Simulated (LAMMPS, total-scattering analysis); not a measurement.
**Which pattern belongs to which temperature?**

92SiO2-2Al2O3-2SnO2-3MgO (mol %) (Si 30.7, Al 1.5, Sn 0.6, Mg 1.1, O 66.0 atom %) was run from a melt by classical molecular dynamics (LAMMPS) with the Morse and Coulomb pair potential with partial charges (Pedone, Malavasi, Menziani, Cormack and Segre, J. Phys. Chem. B 110, 11780 (2006)), 798 atoms, and sampled at 300, 900 and 1800 K. S(Q) is the Faber–Ziman total, Σ ci cj fi fj (Sij − 1)/⟨f⟩² + 1. Below 4 Å⁻¹ the partials are summed on the cell's own reciprocal vectors (from 0.28 Å⁻¹) and folded with a Gaussian of σ = 0.07 Å⁻¹; above it they are transforms of g(r) out to 11.3 Å, tapered over the last 40 %. X-rays take neutral-atom form factors, neutrons coherent lengths (Si 4.15071, Al 3.449, Sn 6.2239, Mg 5.375, O 5.8037 fm). G(r) = 4πrρ₀[g(r) − 1] carries the resolution of a Lorch-windowed transform up to 20 Å⁻¹. The patterns are simulated, not measured. The potential has fixed partial charges and no three-body term, so angles and changes of cation coordination with composition are its weak points, and some glasses come out too dense.

X-ray S(Q):

| Q (Å⁻¹) | A | B | C |
| --- | --- | --- | --- |
| 1.00 | 0.33 | 0.33 | 0.34 |
| 1.25 | 0.67 | 0.71 | 0.68 |
| 1.50 | 1.23 | 1.19 | 1.23 |
| 1.75 | 1.58 | 1.51 | 1.56 |
| 2.00 | 1.04 | 1.02 | 1.06 |
| 2.25 | 0.73 | 0.71 | 0.76 |
| 2.50 | 0.57 | 0.56 | 0.57 |
| 2.75 | 0.49 | 0.53 | 0.52 |
| 3.00 | 0.53 | 0.60 | 0.55 |
| 3.25 | 0.69 | 0.69 | 0.64 |
| 3.50 | 0.78 | 0.78 | 0.73 |
| 3.75 | 0.83 | 0.89 | 0.81 |
| 4.00 | 0.95 | 1.00 | 0.96 |
| 4.25 | 1.10 | 1.15 | 1.12 |
| 4.50 | 1.34 | 1.33 | 1.34 |
| 4.75 | 1.50 | 1.42 | 1.47 |
| 5.00 | 1.44 | 1.37 | 1.42 |
| 5.25 | 1.23 | 1.19 | 1.21 |
| 5.50 | 1.02 | 1.00 | 1.00 |
| 5.75 | 0.89 | 0.90 | 0.89 |
| 6.00 | 0.86 | 0.89 | 0.87 |
| 6.25 | 0.89 | 0.90 | 0.90 |
| 6.50 | 0.92 | 0.91 | 0.92 |
| 6.75 | 0.85 | 0.87 | 0.86 |
| 7.00 | 0.78 | 0.83 | 0.79 |
| 7.25 | 0.78 | 0.84 | 0.80 |
| 7.50 | 0.86 | 0.91 | 0.89 |
| 7.75 | 1.00 | 1.02 | 1.01 |
| 8.00 | 1.12 | 1.10 | 1.11 |

Maxima of the X-ray G(r), r in Å (Å⁻²): A: 1.61 (4.1), 2.61 (-0.4), 3.12 (0.8), 4.16 (1.2), 8.13 (0.2); B: 1.62 (3.1), 3.13 (0.4), 4.16 (0.9); C: 1.62 (3.7), 3.13 (0.6), 4.16 (1.0).

**Question.** Match A to C with the temperatures and say which state each is in.

The highest of the first maxima of G(r) sinks as thermal motion grows: A 4.13, C 3.68, B 3.11. The oscillations beyond 6 Å have r.m.s. A 0.11, C 0.09, B 0.08 Å⁻².

| pattern | T (K) | state | density (g/cm³) | largest m.s.d. (Å²) | Q6 |
| --- | --- | --- | --- | --- | --- |
| A | 300 | rigid | 2.387 | 0.10 | 0.04 |
| C | 900 | rigid | 2.365 | 0.64 | 0.03 |
| B | 1800 | rigid | 2.343 | 2.82 | 0.04 |

Q6 is the global bond-order parameter: in a liquid or glass it falls as one over the root of the number of bonds (a few hundredths in 600 atoms, up to 0.15 in 64), and in a crystal it lies between about 0.1 and 0.65 by structure.

Measured cost of a run of the study that this comes from (LAMMPS, dynamics of 43144 steps in all, Mg9Al12Si245Sn5O527, 798 atoms): 3.4 min on 1 thread of Arm Neoverse V1, shared host.
